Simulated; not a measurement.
# The self-interstitial Li_i (6-fold void) in LiLaO2 (P2_1/c) at charge −1, part 2 of 2

Aim: the structure, spin and electronic states of Li_i (6-fold void) in LiLaO2 (P2_1/c) with charge −1. The model is a cell of 64 host atoms with 1 Li put in.

Plane-wave PAW DFT, PBEsol; relaxation and single points of a defect supercell at fixed charge in a uniform background.

So far: Set-up; Relaxation, PBEsol.

## 2. Relaxation, PBEsol (continued)

Level of this step: plane-wave PAW DFT, PBEsol; relaxation of all atoms of a defect supercell at fixed charge in a uniform background.

Relaxation path (22 of 37):

| step | energy less that of the first step (eV) | largest force component (eV/Å) |
| --- | --- | --- |
| 1 | 0.0000 | 3.6896 |
| 3 | -2.3422 | 0.4435 |
| 4 | -2.1282 | 0.9130 |
| 6 | -2.5607 | 0.1581 |
| 8 | -2.6191 | 0.1630 |
| 10 | -2.7544 | 0.3541 |
| 11 | -2.8376 | 0.2512 |
| 13 | -3.0417 | 0.2409 |
| 15 | -3.2629 | 0.3622 |
| 16 | -3.3881 | 0.3791 |
| 18 | -3.6746 | 0.3170 |
| 20 | -3.9161 | 0.2918 |
| 22 | -4.0065 | 0.3461 |
| 23 | -4.0398 | 0.1251 |
| 25 | -4.0564 | 0.0562 |
| 27 | -4.0634 | 0.0310 |
| 28 | -4.0649 | 0.0264 |
| 30 | -4.0675 | 0.0218 |
| 32 | -4.0703 | 0.0431 |
| 34 | -4.0740 | 0.0388 |
| 35 | -4.0751 | 0.0311 |
| 37 | -4.0758 | 0.0111 |

Relaxation steps 4, 24, 26 were tried and not accepted.

The atoms that moved most (Å, from the sites as typed, ahead of the random displacement, the mean shift of all atoms taken out):

| atom | dx | dy | dz | length |
| --- | --- | --- | --- | --- |
| Li65 | -1.225 | -1.420 | 0.126 | 1.879 |
| Li5 | 0.046 | -0.992 | -1.572 | 1.859 |
| Li11 | -0.177 | -0.024 | -0.825 | 0.844 |
| Li1 | 0.164 | 0.089 | 0.569 | 0.598 |
| Li13 | 0.197 | 0.054 | 0.529 | 0.566 |
| Li4 | 0.164 | 0.106 | 0.517 | 0.552 |
| Li16 | 0.120 | -0.027 | 0.515 | 0.530 |
| O59 | 0.163 | 0.135 | -0.175 | 0.274 |

The largest force component ends at 0.0111 eV/Å, within the tolerance of 0.02 eV/Å. The energy fell by 4.08 eV, counted from the randomly displaced start.

Neighbours of Li65 at the end:

| atom | distance (Å) |
| --- | --- |
| O61 | 1.861 |
| O38 | 1.884 |
| O59 | 1.949 |
| O43 | 2.125 |
| Li5 | 2.213 |
| La19 | 2.841 |
| La30 | 2.906 |
| La21 | 2.918 |

## 3. Single point on the relaxed structure

The relaxed structure is kept and the sampling changed to a 2×2×2 shifted mesh. This run also reports how far each state near the gap is spread, and the spin density at the nuclei.

The sampling is now a 2×2×2 shifted mesh.

Contents of qm1_M2.point/input.yaml:

```yaml
crystal:
  checkpoint: "../qm1_M2.relax.run"
  host: checkpoint
total_charge: -1
basis:
  ecutwfc: 420
  xc_grid: 2
hamiltonian:
  xc: pbesol
kpoints:
  mp_grid: { grid: [2, 2, 2], shift: [0.5, 0.5, 0.5] }
magnetization:
  spin_polarized: true
  initial_magnetization: 2
  spin_locking: { lock_magnetization: hard }
scf:
  occupations: { method: fermi_dirac, width: 0.01 }
  max_iter: 100
output:
  forces: true
  eigenvalues: true
  charged_corrections:
    epsilon: [4.5, 4.58, 4.51]
    static_epsilon: [[20.94, 0.0, 1.74], [0.0, 19.87, 0.0], [1.74, 0.0, 23.55]]
    defect_position: [0.165651, 0.562447, 0.500362]
  eigenstates: { localisation: true }
  populations: true
  efg: {}
  band_densities: [{ bands: [v1, v1] }, { bands: [c1, c1] }]
  write_density: true
  write_potential: true
  volumetric_format: npy
  elf: true
checkpoint:
  read: "../qm1_M2.relax.run"
  write: "../qm1_M2.point.run"
  compress: false
  write_wavefunctions: false
  write_every: 100000
```

Started as:

```
> dft run input.yaml --threads 4 --pin off --max-ram 7536MiB --backend cpu --events-out ev --progress --plain --runs-dir out
```

Numbers of over 12 decimals in the logs are rounded to 6 here.

What it wrote:

```text
[...]
crystal.checkpoint: the structure is that of <dir>, a `relax` run, at its step 37: its result, under pbesol at a charge of -1 e; 65 atoms read, 0 with a starting moment; crystal.structure_sha256 for this input is
La: projections on atomic orbitals take those of the free atom [Kr 4d10] 4f0 5s2 5p6 5d1 6s2, of charge +0.00 (hamiltonian.pseudopotentials.projection_atoms); the dataset's partial waves leave at most 1.9e-5 of an orbital's norm unspanned inside its sphere
La: output.efg is read without spin–orbit coupling, which moves field gradients at and beside such atoms by some per cent and up to a factor of two; PAW files take it under magnetization.noncollinear and magnetization.spin_orbit
[...]
Crystal: 65 atoms, lattice volume = 819.245 Å³
Basis set: ecut = 420 eV, 16015 PW (Γ), exchange–correlation on 150×128×150 points (8 copies of the dense FFT grid, shifted against one another)
Bands: 276, of which v1, the nominal top of the filled ones, is band 210 counted from 1 (209 counted from 0)
Symmetry: 1 space group operations
[...]
k-points: 4 of 8 (time reversal used)
[...]
Starting moments: Σ|m| = 2 μB on 65 of 65 sites; this step starts from the density that it was given
[...]
SCF iter   9: F=-120065.832314 eV  HF=-120065.832314 eV  |F-HF|=4.53e-9  |Δ(HF+E_count)|=   6.33e-9  Δρ=4.79e-7 (↑4.79e-7 ↓4.61e-7)  dr2=6.30e-9  dr2_m=1.03e-10  M=2.000 μB ∫|m|=2.086 μB  ethr=2.67e-12  ⟨swp⟩=8.1  Hψ=10939  notcnv=0
SCF 1 converged in 9 iterations: F = -120065.832314 eV  dr2 = 6.30e-9
[...]
SCF converged after 9 iterations
Stability checked in part: among states of this total moment the steps that led to this state did not find it unstable. No probe was made; neither looks for a lower state of another moment (fixed_total_moment; see scf.lower_state_search)
Magnetization: 2.0000 μB (211.0000 up, 209.0000 down)
Absolute magnetization: 2.0937 μB (∫|ρ↑−ρ↓|, with the PAW one-centre terms)
[...]
Per-site moments (μB) at R_I (Å): [(0.000324787, 0.808768), (0.000992936, 0.777588), (0.00129646, 0.808746), [... 62 left out ...]
Free energy (F): -120065.832314 eV
[...]
Internal energy: -120065.832313 eV  (E = F + TS)
E sigma→0 (E₀):  -120065.832313 eV
Entropy (-TS):   -0.000001 eV (-0.000 meV/atom)
Fermi energy:    12.446502 (↑ 12.478639, ↓ 10.623440) eV
[...]
--- Forces (eV/Å), atoms counted from 1 ---
  atom   1  Li     0.00539362     0.00052067     0.00666982
  atom   2  Li    -0.00496617     0.01075336     0.00376760
  [... 14 atoms left out ...]
  atom  17  La     0.02363246     0.00575542     0.00264007
  [... 4 atoms left out ...]
  atom  22  La    -0.02722045     0.05756587    -0.03169345
  [... 7 atoms left out ...]
  atom  30  La    -0.02394782     0.03242435    -0.01784044
  [... 3 atoms left out ...]
  atom  34  O      0.01816642    -0.02534386    -0.00059436
  [... 3 atoms left out ...]
  atom  38  O      0.03871407    -0.01024519    -0.00302390
  [... 4 atoms left out ...]
  atom  43  O     -0.00344681    -0.00320393     0.01232764
  [... 2 atoms left out ...]
  atom  46  O      0.03260528    -0.03148732    -0.00601404
  [... 14 atoms left out ...]
  atom  61  O     -0.01031333    -0.01365821     0.00520033
  [... 3 atoms left out ...]
  atom  65  Li    -0.00211797     0.00073454    -0.00762988
  max |Σ_I F_I| component: 8.20e-6 eV/Å
--- PAW observables at the nuclei: V_zz in 10²¹ V/m², potentials from the cell's mean, atoms counted from 1 ---
  [... 2 lines on atoms farther from the defect left out ...]
  atom   2  Li V_zz =    +0.083244   η = 0.8968   by run symmetry: allowed
            electrostatic potential = -174.420447 V   contact ρ = 93.150766 e/Å³   contact ρ_s (e/Å³): all electrons +0.004250, valence +0.004315
  [... 28 lines on atoms farther from the defect left out ...]
  atom  17  La V_zz =    -6.691095   η = 0.4631   by run symmetry: allowed
[...]
atom  22  La V_zz =    -9.079527   η = 0.7333   by run symmetry: allowed
[...]
atom  30  La V_zz =   +11.087141   η = 0.5378   by run symmetry: allowed
[...]
atom  34  O  V_zz =    +1.214782   η = 0.9270   by run symmetry: allowed
[...]
atom  38  O  V_zz =    +1.130280   η = 0.9574   by run symmetry: allowed
[...]
atom  43  O  V_zz =    -1.712305   η = 0.8834   by run symmetry: allowed
[...]
atom  46  O  V_zz =    +1.626201   η = 0.7603   by run symmetry: allowed
[...]
atom  61  O  V_zz =    +1.720110   η = 0.2820   by run symmetry: allowed
[...]
atom  65  Li V_zz =    -0.165905   η = 0.7376   by run symmetry: allowed
[...]
--- Charged-cell corrections in eV (Makov–Payne, q = -1.000 e, ε = [4.500, 4.580, 4.510] of the electrons, [[20.940, 0.000, 1.740], [0.000, 19.870, 0.000], [1.740, 0.000, 23.550]] with the ions) ---
[...]
F Makov-Payne    = n/a  (the rows are of the electrons' constant alone; dft place-levels tells what screens the charge)
[...]
--- Band table (eV; the first three rows and the last of 8) ---
[...]
[... further k-points left out ...]
--- Löwdin populations: 65 sites ---
  site symbol       q [e]    m [muB]
     0     Li      2.2626     0.0008
     1     Li      2.2615     0.0023
  [... 14 atoms left out ...]
    16     La     10.2675     0.0237
  [... 4 atoms left out ...]
    21     La     10.3436     0.2287
  [... 7 atoms left out ...]
    29     La     10.3249     0.1063
  [... 3 atoms left out ...]
    33      O      6.7006     0.0018
  [... 3 atoms left out ...]
    37      O      6.6601     0.0017
  [... 4 atoms left out ...]
    42      O      6.6993    -0.0019
  [... 2 atoms left out ...]
    45      O      6.5884    -0.0024
  [... 14 atoms left out ...]
    60      O      6.7253     0.0020
  [... 3 atoms left out ...]
    64     Li      2.2560     0.0021
  spilling = 0.004788 (of n_electrons = 420.000000)
--- Band densities, each state counted as filled ---
  window                                       electrons  max residual (eV)  cut levels
  bands: [v1, v1]                    1.000000 + 1.000000             4.7e-4           0
  bands: [c1, c1]                    1.000000 + 1.000000             3.9e-4           0
```

Elapsed: 2.8 min, on 4 threads of Arm Neoverse V2, shared host; peak memory 4.8 GiB; 11 min of CPU time.

Under PBEsol at a 2×2×2 shifted mesh the largest force component on this structure is 0.06 eV/Å.

States next to the filling edge at the first k-point, on the run's own zero (eigenstates.tsv). The participation number counts the atoms that a state is spread over, of 65; bands count from 0.

| spin | band | energy (eV) | occupation | participation | largest share on | share |
| --- | --- | --- | --- | --- | --- | --- |
| down | 203 | 8.415 | 1.00 | 31.5 | O33 | 0.06 |
| down | 204 | 8.434 | 1.00 | 32.7 | O33 | 0.05 |
| down | 205 | 8.458 | 1.00 | 28.0 | O51 | 0.08 |
| down | 206 | 8.489 | 1.00 | 32.3 | O56 | 0.07 |
| down | 207 | 8.565 | 1.00 | 28.0 | O41 | 0.08 |
| down | 208 | 8.613 | 1.00 | 27.0 | O47 | 0.07 |
| down | 209 | 12.629 | 0.00 | 38.7 | La19 | 0.06 |
| down | 210 | 12.748 | 0.00 | 29.6 | La25 | 0.10 |
| down | 211 | 12.789 | 0.00 | 38.4 | La28 | 0.06 |
| down | 212 | 12.853 | 0.00 | 34.0 | La23 | 0.07 |
| down | 213 | 12.922 | 0.00 | 37.6 | La20 | 0.06 |
| up | 205 | 8.451 | 1.00 | 28.2 | O51 | 0.08 |
| up | 206 | 8.480 | 1.00 | 32.3 | O56 | 0.06 |
| up | 207 | 8.558 | 1.00 | 28.0 | O41 | 0.08 |
| up | 208 | 8.607 | 1.00 | 27.1 | O47 | 0.07 |
| up | 209 | 12.166 | 1.00 | 15.9 | La25 | 0.13 |
| up | 210 | 12.371 | 1.00 | 24.3 | La25 | 0.12 |
| up | 211 | 12.682 | 0.00 | 36.7 | La28 | 0.07 |
| up | 212 | 12.760 | 0.00 | 32.6 | La23 | 0.10 |
| up | 213 | 12.810 | 0.00 | 36.4 | La20 | 0.06 |
| up | 214 | 12.889 | 0.00 | 31.7 | La21 | 0.08 |
| up | 215 | 12.954 | 0.00 | 37.3 | La17 | 0.07 |

Under PBEsol at the first k-point of a 2×2×2 shifted mesh, the highest filled state is spin up, spread over 24 of 65 atoms, and the lowest empty one, 0.26 eV above it, is spin down, spread over 39 of 65 atoms.

Valence electrons by atom (Löwdin), nearest atoms first, with the excess over far atoms of the same element, which can also hold differences between inequivalent host sites (the log counts sites from 0):

| atom | distance from the centre (Å) | electrons | excess |
| --- | --- | --- | --- |
| Li65 | 1.88 | 2.256 | -0.005 |
| O46 | 2.02 | 6.588 | -0.094 |
| O61 | 2.06 | 6.725 | 0.043 |
| O34 | 2.07 | 6.701 | 0.018 |
| La17 | 2.10 | 10.267 | -0.038 |
| La22 | 2.13 | 10.344 | 0.038 |
| O43 | 2.32 | 6.699 | 0.017 |
| O38 | 2.71 | 6.660 | -0.022 |

The largest moments in the atoms' spheres: La25 0.11, La19 0.08, La22 0.06, La32 0.05, La30 0.03, La18 0.03 μB.

Isotropic hyperfine couplings from the contact spin densities (Fermi contact term with core polarisation, no dipolar part), the largest:

| atom | isotope | distance from the centre (Å) | contact spin density (e/Å³) | A (MHz) |
| --- | --- | --- | --- | --- |
| La19 | 139La | 4.15 | 0.528 | 24.9 |
| La22 | 139La | 2.13 | 0.340 | 16.0 |
| La32 | 139La | 6.54 | 0.335 | 15.8 |
| La30 | 139La | 2.99 | -0.163 | -7.7 |
| La18 | 139La | 5.78 | -0.129 | -6.1 |
| O50 | 17O | 5.24 | 0.133 | -6.0 |
| O60 | 17O | 4.31 | 0.123 | -5.5 |
| Li4 | 7Li | 5.28 | 0.0376 | 4.8 |
| Li10 | 7Li | 4.38 | 0.0302 | 3.9 |
| La28 | 139La | 4.56 | -0.0726 | -3.4 |

Spin density in the bc plane at fractional x = 0.166, through the centre, with atoms of Li and La and O within 0.45 Å of it.

Values in units of 1e-2 e/Å³, 13 rows by 16 columns, each cell a mean:
```
 0.3  0.2  0.1  0.0  0.0  0.0  0.0  0.1  0.3  0.2  0.0  0.2  0.2  0.0  0.1  0.3
 0.0  0.0  0.0  0.0  0.0  0.0  0.0  0.4  0.4  0.3  0.3  0.2  0.1  0.0  0.0  0.1
 0.1  0.1  0.1  0.0  0.0  0.0  0.1  0.2  0.1  0.1  0.1  0.0  0.0  0.0  0.1  0.2
 0.1  0.1  0.1  0.0  0.0  0.1  0.1  0.1  0.0  0.1  0.0  0.2  0.4  0.1  0.2  0.3
 0.1  0.0  0.0  0.0  0.0  0.1  0.1  0.0  0.1  0.2  0.1  1.1  1.5  0.8  1.1  0.3
 0.7  0.4  0.1  0.0  0.0  0.0  0.1  0.1  0.1  0.1  0.2  0.7  2.0  0.8  0.5  0.8
 1.9  0.9  0.3  0.0  0.0  0.1  0.1  0.1  0.1  0.2  0.5  1.6  1.7  0.3  1.6  2.5
 1.5  1.3  0.3  0.0  0.0  0.0  0.0  0.0  0.1  0.3  0.6  0.7  0.1  0.1  1.0  2.0
 2.1  1.2  0.3  0.1  0.0  0.0  0.1  0.1  0.0  0.1  0.4  1.3 -0.4  0.3  1.2  1.5
 0.3  0.3  0.0  0.0  0.0  0.0  0.0  0.1  0.1  0.2  0.5  0.3  0.5  2.0  3.3  1.6
-0.1 -0.1  0.0  0.1  0.1  0.1  0.1  0.1  0.1  0.1  0.1  0.2  1.1  2.1  2.2  0.9
 0.2  0.1  0.1  0.1  0.3  0.1  0.0  0.0  0.0  0.0  0.1  0.1  0.2  0.5  0.5  0.2
 0.7  0.5  0.4  0.2  0.1  0.0  0.0  0.0  0.1  0.1  0.2  0.3  0.0  0.0  0.2  0.7
```
Columns run along b (9.6 Å), rows up along c (11.0 Å). Atoms in or near the plane, at fractional coordinates: Li at (0.19, 0.66), Li at (0.69, 0.16), La at (0.25, 0.07), La at (0.78, 0.57), La at (0.01, 0.39), La at (0.50, 0.89), O at (0.55, 0.67), O at (0.20, 0.83), O at (0.71, 0.33), O at (0.93, 0.85).

ELF in the bc plane at fractional x = 0.166, through the centre, with atoms of Li and La and O within 0.45 Å of it. It is the smooth field of the valence electrons, not physical close to the nuclei.

Values in units of 1e-1, 13 rows by 16 columns, each cell a mean:
```
1.7 0.5 1.3 3.4 4.3 2.4 2.1 6.0 7.2 5.9 3.1 6.8 4.9 1.1 1.7 2.4
4.1 1.1 5.8 7.9 8.0 3.5 7.0 3.9 4.4 6.9 1.2 1.4 1.3 5.0 7.4 7.7
2.1 1.4 6.0 7.3 5.0 1.7 7.2 7.3 5.6 3.7 3.8 1.4 3.0 7.8 7.7 7.1
0.5 0.6 1.7 2.7 0.5 0.5 1.2 2.5 6.3 7.3 7.8 2.5 1.7 3.7 3.3 1.4
1.9 0.7 6.8 5.8 1.1 1.0 0.6 3.6 7.4 7.4 4.6 3.8 6.9 7.1 7.2 1.4
2.6 0.7 1.7 5.2 6.2 2.1 2.1 1.9 2.1 1.9 2.0 7.9 4.9 6.0 5.0 1.7
3.6 2.5 3.2 7.0 4.7 1.5 2.8 1.5 0.5 0.3 1.4 5.1 5.4 3.4 0.9 2.2
6.2 7.5 1.9 2.0 0.9 1.3 3.7 4.9 2.7 0.6 3.0 5.8 6.5 3.6 3.7 7.0
6.2 5.6 1.0 0.4 1.5 6.6 8.1 7.8 2.3 1.4 7.1 7.2 7.7 3.1 7.2 5.6
3.9 5.2 6.0 1.9 1.4 4.9 5.9 4.3 0.8 1.6 5.3 5.5 3.2 1.2 4.6 4.9
7.3 8.1 6.7 2.7 5.5 6.3 3.5 0.7 1.5 0.8 3.3 6.1 0.6 0.9 0.9 2.4
4.4 5.0 2.7 7.3 6.3 7.8 4.4 3.3 5.4 1.6 3.5 3.7 3.4 1.8 1.1 1.8
0.8 0.5 3.0 7.3 6.8 4.4 1.5 3.3 2.7 1.1 3.2 7.6 7.6 2.8 2.7 2.3
```
Columns run along b (9.6 Å), rows up along c (11.0 Å). Atoms in or near the plane, at fractional coordinates: Li at (0.19, 0.66), Li at (0.69, 0.16), La at (0.25, 0.07), La at (0.78, 0.57), La at (0.01, 0.39), La at (0.50, 0.89), O at (0.55, 0.67), O at (0.20, 0.83), O at (0.71, 0.33), O at (0.93, 0.85).

ELF of down spins in the bc plane at fractional x = 0.166, through the centre, with atoms of Li and La and O within 0.45 Å of it. It is the smooth field of the valence electrons, not physical close to the nuclei.

Ten even steps from '0' (0.17 × 1e-1) to '9' (9.35 × 1e-1), each cell a mean:
```
000001222101467632687510100
310025676226877862454101244
510268887258404861110036888
511488885278437830000378888
301478862169886323201488887
100244320035433577511367763
000001000000147888620122210
000179400000378778413677520
220397211000268875158778830
330011353101124531386237721
310036874123210001687578412
110157862134200001588873001
664136631111000000123210014
888412210012332001345641278
278500001367762014788862684
487200004788861027867843873
862121015888840037888613898
335763013666520025765202565
578873012221000001110000011
788862367752001102882000014
688624887872134206971110013
244137856862366301214521111
000048888722454101478731232
000036764101211102788731221
```
Columns run along b (9.6 Å), rows up along c (11.0 Å). Atoms in or near the plane, at fractional coordinates: Li at (0.19, 0.66), Li at (0.69, 0.16), La at (0.25, 0.07), La at (0.78, 0.57), La at (0.01, 0.39), La at (0.50, 0.89), O at (0.55, 0.67), O at (0.20, 0.83), O at (0.71, 0.33), O at (0.93, 0.85).

## 4. Outcome

```
charge                                                                 : −1
total moment                                                           : 2.00 μB, locked in the input
energy gained in the first finished relaxation of this state as set up : 4.08 eV, from the start as set up
largest displacement from the places given at the start                : 1.88 Å
neighbours of Li65                                                     : O 1.86, O 1.88, O 1.95, O 2.12, Li 2.21, La 2.84 Å
highest filled state at the first k-point                              : spin up, spread over 24 of 65 atoms
lowest empty state at the first k-point                                : 0.26 eV above it, spin down, spread over 39 of 65 atoms
```

At charge −1 the cell relaxes by 4.08 eV from its start (a figure that depends in part on that start) in its first finished relaxation; after the last one (PBEsol) atoms stand up to 1.88 Å from the places given at the start; at the first k-point the highest filled state is spread over 24 of 65 atoms and the lowest empty one lies 0.26 eV above it. The energy fell by 4.076 eV from the randomly displaced start; against the sites as typed, Li65 ends farthest off, by 1.88 Å, once the mean shift is taken out. Li65 ends 1.88 Å from where it was put, so the defect's name tells the start alone. Atoms in the farther half of the cell moved by 0.11 Å (median): the host may distort by itself, the coarse k-points may move its atoms, or the cell is too small for the defect's strain, so these moves and energies may not be those of an isolated defect. Under PBEsol the spin or a carrier reads as spread out; as far as it is, those hyperfine couplings shrink as the cell grows and aren't those of a centre alone. Keep in mind: PBEsol makes the gap too small and tends to spread out bound carriers; spin–orbit coupling, which can matter with heavy atoms, is left out.

[Logs are printed without paths, hosts, clocks, repeated set-up lines and the standing remarks that a program may print on its own settings, such as how far it seeks lower states.]

[Hosts, paths, dates, database ids (printed as entryN), source tags and the programs' standing remarks are cut or masked in the printed files.]

[A defect's name tells the site on which it was built; relaxed atoms can leave that site.]

[For some hosts the program warned that the k-mesh of the response run may be too coarse for force constants and the static dielectric constant; such warnings are not shown here.]
